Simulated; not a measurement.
# Te2Pt (P-3m1): Migdal–Eliashberg transition temperature, part 2 of 2

Wanted: λ, ω_log and Tc of Te2Pt (P-3m1). The cell shown first is a relaxed one, from steps not shown here.

DFT PBE, scalar-relativistic, plane waves, PAW; PAW set soft_1.

So far, coupling constant λ: step 2 (electron–phonon run: q 3×3×2, k 9×9×6, scattering 12×12×8) 0.342; step 3 (scattering mesh 18×18×12, q mesh 3×3×3) 0.358.

### Step 4. Electron–phonon run: q 3×3×3, k 15×15×9, scattering 24×24×16

The next rung changes the k mesh of the density and its response; the scattering mesh, which samples the Fermi surface.

File input.yaml:

```yaml
crystal:
  lattice:
    - [4.0915268624, 0.0, 0.0]
    - [-2.0457634312, 3.5433662031, 0.0]
    - [0.0, 0.0, 5.3537295375]
  atoms:
    - { symbol: Te, position: [0.3333333333, 0.6666666667, 0.2542326741] }
    - { symbol: Te, position: [0.6666666667, 0.3333333333, 0.7457673259] }
    - { symbol: Pt, position: [0.0, 0.0, 0.0] }
kpoints:
  mp_grid: { grid: [15, 15, 9] }
hamiltonian:
  xc: pbe
  pseudopotentials: { kind: paw, paw: { folder: soft_1 } }
scf:
  occupations: { method: methfessel_paxton, width: 0.2 }
output:
  eigenvalues: true
phonons:
  method: dfpt
  qmesh: [3, 3, 3]
  temperatures: { t_max: 1000, t_step: 50 }
  qpath:
    path:
      - [[0.0, 0.0, 0.0], [0.5, 0.0, 0.0], [0.33333333, 0.33333333, 0.0], [0.0, 0.0, 0.0], [0.0, 0.0, 0.5], [0.5, 0.0, 0.5], [0.33333333, 0.33333333, 0.5], [0.0, 0.0, 0.5]]
      - [[0.5, 0.0, 0.5], [0.5, 0.0, 0.0]]
    npoints: 6
  electrical_resistivity:
    mesh: [24, 24, 16]
    temperatures: [20.0, 50.0, 80.0, 100.0, 150.0, 200.0, 273.0, 300.0, 400.0, 500.0, 600.0, 800.0]
  superconductivity: { mesh: [24, 24, 16] }
```

The run is started by

```sh
$ dft run input.yaml --threads 16 --pin off --max-ram 92160MiB --backend cuda --events-out ev --progress --plain --runs-dir out --max-vram 78GiB
```

Numbers of over 12 decimals in the logs are rounded to 6 here.

The program printed:

```text
[...]
Crystal: 3 atoms, lattice volume = 77.617 Å³
Basis set: ecut = 420 eV, 1553 PW (Γ), exchange–correlation on 60×60×72 points (8 copies of the dense FFT grid, shifted against one another)
Bands: 30, of which v1, the nominal top of the filled ones, is band 25 counted from 1 (24 counted from 0)
Symmetry: 12 space group operations
k-points: 211 of 2025
[...]
SCF iter   1: F=—  HF=-26486.958825 eV  |F-HF|=—  |Δ(HF+E_count)|=         —  Δρ=7.64e-2  dr2=6.15e0  ethr=3.10e-3  ⟨swp⟩=7.7  Hψ=29391  notcnv=0
[...]
SCF iter   2: F=—  HF=-26487.008452 eV  |F-HF|=—  |Δ(HF+E_count)|=   4.96e-2  S|Δr|=    0.00e0  Δρ=6.57e-2  dr2=5.04e0  ethr=3.10e-3  ⟨swp⟩=3.1  Hψ=15531  notcnv=0
[...]
SCF iter  11: F=-26485.984080 eV  HF=-26485.984080 eV  |F-HF|=7.28e-12  |Δ(HF+E_count)|=  2.18e-11  S|Δr|=    0.00e0  Δρ=4.10e-8  dr2=1.30e-12  ethr=1.00e-12  ⟨swp⟩=7.5  Hψ=32553  notcnv=0
SCF 1 converged in 11 iterations: F = -26485.984080 eV  dr2 = 1.30e-12
[...]
SCF iter   2: F=—  HF=-26485.984080 eV  |F-HF|=—  |Δ(HF+E_count)|=   2.43e-4  S|Δr|=    0.00e0  Δρ=3.62e-6  dr2=6.17e-9  ethr=4.45e-12  ⟨swp⟩=3.7  Hψ=17253  notcnv=0
[...]
SCF iter   7: F=-26485.984080 eV  HF=-26485.984080 eV  |F-HF|=1.46e-11  |Δ(HF+E_count)|=    0.00e0  S|Δr|=    0.00e0  Δρ=1.37e-7  dr2=7.07e-12  ethr=1.00e-12  ⟨swp⟩=3.8  Hψ=22991  notcnv=0
SCF 2 converged in 7 iterations: F = -26485.984080 eV  dr2 = 7.07e-12
[...]
SCF 3 converged in 11 iterations: F = -26485.984080 eV  dr2 = 1.33e-12
[...]
SCF converged after 11 iterations
[...]
vibrations of 27 cells: unjudged by the run; compare a larger repeat
[...]
--- Superconductivity: potentials and phonons of a 3×3×3 supercell ---
           mesh         λ    ħω_log (meV)  μ* declared at (meV)
       24×24×16    0.3642          10.919               12.984
        12×12×8    0.3419          10.988               12.983
          6×6×4    0.2580          10.716               12.934
  λ by the species' shares of the modes' patterns: Te 0.2524, Pt 0.1118
[...]
0.08      0.511         0.518         0.462         0.463         0.507         0.507          0.507
      0.10      0.297         0.301         0.260         0.260         0.295         0.295          0.295
      0.12      0.153         0.155         0.130         0.130         0.155         0.155          0.156
      0.13      0.104         0.105    none_found    none_found         0.108         0.108          0.108
      0.14      0.067         0.067    none_found    none_found    none_found    none_found     none_found
      0.16      0.023         0.023    none_found    none_found    none_found    none_found     none_found
      0.20      0.001         0.001    none_found    none_found    none_found    none_found     none_found
  none_found: no transition down to 0.1 K
[...]
not converged in the mesh (λ, the transition temperature): between neighbouring meshes, the two finest first, λ moves by 6.12 % and 24.53 % and the anisotropic transition temperature over the full bandwidth at μ* = 0.13 by (not known) and nothing (neither mesh has one); converged means that the two finest part by at most 2.00 % and 5.00 %
  vibrations of 27 cells: unjudged by the run; compare a larger repeat
[...]
```

Wall time 96 s (1 × NVIDIA GB200 with 16 threads of Arm Neoverse V2, shared host); peak memory 5.5 GiB; 16 min of CPU time.

This step gave:

| Quantity | Value |
| --- | --- |
| zero-point energy | 0.06420 eV/cell |
| highest frequency, solved or plainly interpolated | 166.3 cm⁻¹ |
| resistivity at 300 K | 24.88 μΩ cm, mean of the axes |
| coupling constant λ | 0.3642 |
| density of states at the Fermi level | 0.6692 states/eV a spin and cell |
| log mean phonon energy ħω_log | 10.92 meV |
| transport coupling constant λ_tr | 0.3876, 0.3876, 0.3722 (xx, yy, zz) |
| Drude plasma energy | 4.271, 4.271, 4.018 eV (xx, yy, zz) |
| resistivity times mean free path | 18.4, 18.4, 19.41 × 10⁻¹⁶ Ω m² (xx, yy, zz) |
| second-moment phonon energy ħω₂ | 12.98 meV |

An empty cell: under 1 mK by a formula, or no transition down to the floor of the Eliashberg search. Transition temperatures:

```tsv
μ*	McMillan Tc (K)	Allen–Dynes Tc (K)	isotropic Fermi-surface Tc (K)	isotropic full bandwidth Tc (K)	anisotropic Fermi-surface Tc (K)	anisotropic full bandwidth Tc (K)	anisotropic narrow window Tc (K)
0.08	0.511	0.518	0.462	0.463	0.507	0.507	0.507
0.1	0.297	0.301	0.26	0.26	0.295	0.295	0.295
0.12	0.153	0.155	0.13	0.13	0.155	0.155	0.156
0.13	0.104	0.105	-	-	0.108	0.108	0.108
0.14	0.0666	0.0674	-	-	-	-	-
0.16	0.0227	0.023	-	-	-	-	-
0.2	-	-	-	-	-	-	-
```

The Eliashberg function α²F has structure finer than the step of the table below, so its rows give means over 0.5 meV, whole bins alone (the curve runs from 0.08 to 20.4 meV). Peaks (meV: height): α²F 13.55: 0.413, 14.99: 0.229, 17.56: 0.354, 18.52: 0.452, 19.16: 0.274, 19.65: 0.321; α²F tr 11.95: 0.279, 13.55: 0.405, 14.99: 0.219, 17.56: 0.379, 18.52: 0.513, 19.81: 0.370.

The Eliashberg function α²F by phonon energy; means over each step:

```tsv
phonon energy (meV)	α²F	α²F tr
0.5	1.1e-4	8.1e-5
1.0	8.0e-4	5.8e-4
1.5	0.00173	0.00164
2.0	0.00297	0.00313
2.5	0.00494	0.00536
3.0	0.00819	0.00910
3.5	0.0149	0.0172
4.0	0.0290	0.0360
4.5	0.0354	0.0446
5.0	0.0362	0.0433
5.5	0.0394	0.0446
6.0	0.0438	0.0479
6.5	0.0495	0.0529
7.0	0.0580	0.0603
7.5	0.0718	0.0727
8.0	0.0952	0.0942
8.5	0.105	0.106
9.0	0.0990	0.102
9.5	0.0741	0.0733
10.0	0.0769	0.0715
10.5	0.0897	0.0803
11.0	0.103	0.0939
11.5	0.133	0.136
12.0	0.208	0.234
12.5	0.213	0.203
13.0	0.272	0.254
13.5	0.382	0.374
14.0	0.240	0.256
14.5	0.161	0.168
15.0	0.184	0.180
15.5	0.0635	0.0646
16.0	0.00349	0.00294
16.5	0	0
17.0	0.0339	0.0402
17.5	0.299	0.324
18.0	0.152	0.165
18.5	0.301	0.337
19.0	0.247	0.266
19.5	0.245	0.272
20.0	0.205	0.263
```

The Eliashberg function α²F has structure finer than the step of the table below, so its rows give means over 1 meV, whole bins alone (the curve runs from 0.08 to 20.4 meV). Peaks (meV: height): α²F 13.6: 0.413, 15.0: 0.229, 17.6: 0.354, 18.5: 0.452, 19.2: 0.274, 19.6: 0.321; Te 13.6: 0.362, 15.0: 0.210, 17.6: 0.305, 18.5: 0.232, 19.6: 0.160; Pt 8.7: 0.0495, 13.4: 0.0527, 17.4: 0.0556, 18.5: 0.220, 19.6: 0.161.

Eliashberg function α²F against phonon energy; means over each step:

```tsv
phonon energy (meV)	α²F	Te	Pt
1	8.1e-4	4.4e-4	3.5e-4
2	0.00306	0.00174	0.00134
3	0.00863	0.00491	0.00373
4	0.0277	0.0158	0.0119
5	0.0365	0.0209	0.0157
6	0.0440	0.0250	0.0190
7	0.0586	0.0329	0.0258
8	0.0928	0.0505	0.0423
9	0.0951	0.0508	0.0442
10	0.0778	0.0451	0.0327
11	0.105	0.0684	0.0363
12	0.190	0.160	0.0304
13	0.290	0.259	0.0319
14	0.256	0.220	0.0365
15	0.153	0.136	0.0176
16	0.00992	0.00896	9.8e-4
17	0.0894	0.0752	0.0142
18	0.219	0.157	0.0622
19	0.260	0.142	0.118
```

Anisotropic full-bandwidth solution, weighted at the Fermi level. Gaps:

```tsv
mu*	T (K)	mean gap (meV)	5 % (meV)	95 % (meV)	mean Z
0.1	0.0738	0.0432	0.0314	0.0538	1.36
0.1	0.148	0.0411	0.0299	0.0512	1.36
0.1	0.221	0.0331	0.024	0.0413	1.36
0.1	0.266	0.0224	0.0162	0.0279	1.36
0.13	0.0269	0.0155	0.0104	0.0202	1.36
0.13	0.0539	0.0147	0.00984	0.0192	1.36
0.13	0.0808	0.0118	0.00789	0.0154	1.36
0.13	0.097	0.00798	0.00531	0.0104	1.36
```

The share of the Fermi-level states by lambda of a state:

```tsv
lambda of a state	share of the Fermi-level states
0.2750	0.0288
0.2850	0.0207
0.2950	0.0462
0.3050	0.0256
0.3150	0.0331
0.3250	0.0419
0.3350	0.0585
0.3450	0.120
0.3550	0.134
0.3640	0.0884
0.3740	0.0792
0.3840	0.0394
0.3940	0.0494
0.4040	0.0541
0.4140	0.0378
0.4240	0.0411
0.4340	0.05
0.4440	0.0182
0.4540	0.0193
0.4630	0.0075
0.4730	0.0045
0.4830	0.0021
0.4930	6.0e-4
0.5030	0
```

### Step 5. Summary of results

| Quantity | Value |
| --- | --- |
| meshes | q 3×3×3, k 15×15×9, scattering 24×24×16 |
| coupling constant λ | 0.364 |
| log mean phonon energy ħω_log | 10.9 meV |
| Allen–Dynes Tc at μ* = 0.1 | 0.301 K |
| Allen–Dynes Tc at μ* = 0.13 | 0.105 K |
| anisotropic Eliashberg Tc at μ* = 0.1 | 0.295 K |
| anisotropic Eliashberg Tc at μ* = 0.13 | 0.108 K |

In the last run (PBE, q 3×3×3, k 15×15×9, scattering 24×24×16), with λ = 0.36 and ħω_log = 10.9 meV, Tc at μ* = 0.13 is 0.10 K by McMillan's formula, 0.10 K by Allen and Dynes's and 0.11 K by the anisotropic Eliashberg equations. Raising μ* from 0.10 to 0.16 lowers the Allen–Dynes value from 0.30 to 0.023 K. The mean gap at a quarter of Tc gives 2Δ/k_B Tc = 3.33, against 3.53 in weak-coupling theory. The gap spreads from 0.010 to 0.020 meV over nine tenths of the Fermi surface. By the run's own test λ is not converged in the fine mesh: it moves by 6 % between the two finest, and by up to 25 % in the other runs. The run's transport test calls it not converged in the mesh; ρ(300 K) moves by 9 % in the component that moves most. Over the runs, λ takes the values 0.342, 0.358 and 0.364, in the order shown. No spin–orbit coupling, which matters for Pt. μ* is a typed number, phonons are harmonic, and spin fluctuations are left out; at μ* = 0.13 McMillan's formula turns 1 % in λ into about 9.5 % in Tc.

[Logs are printed without paths, hosts, clocks, repeated set-up lines and the standing remarks that a program may print on its own settings, such as how far it seeks lower states.]

[Hosts, paths, dates, database ids (printed as entryN), source tags and the programs' standing remarks are cut or masked in the printed files.]
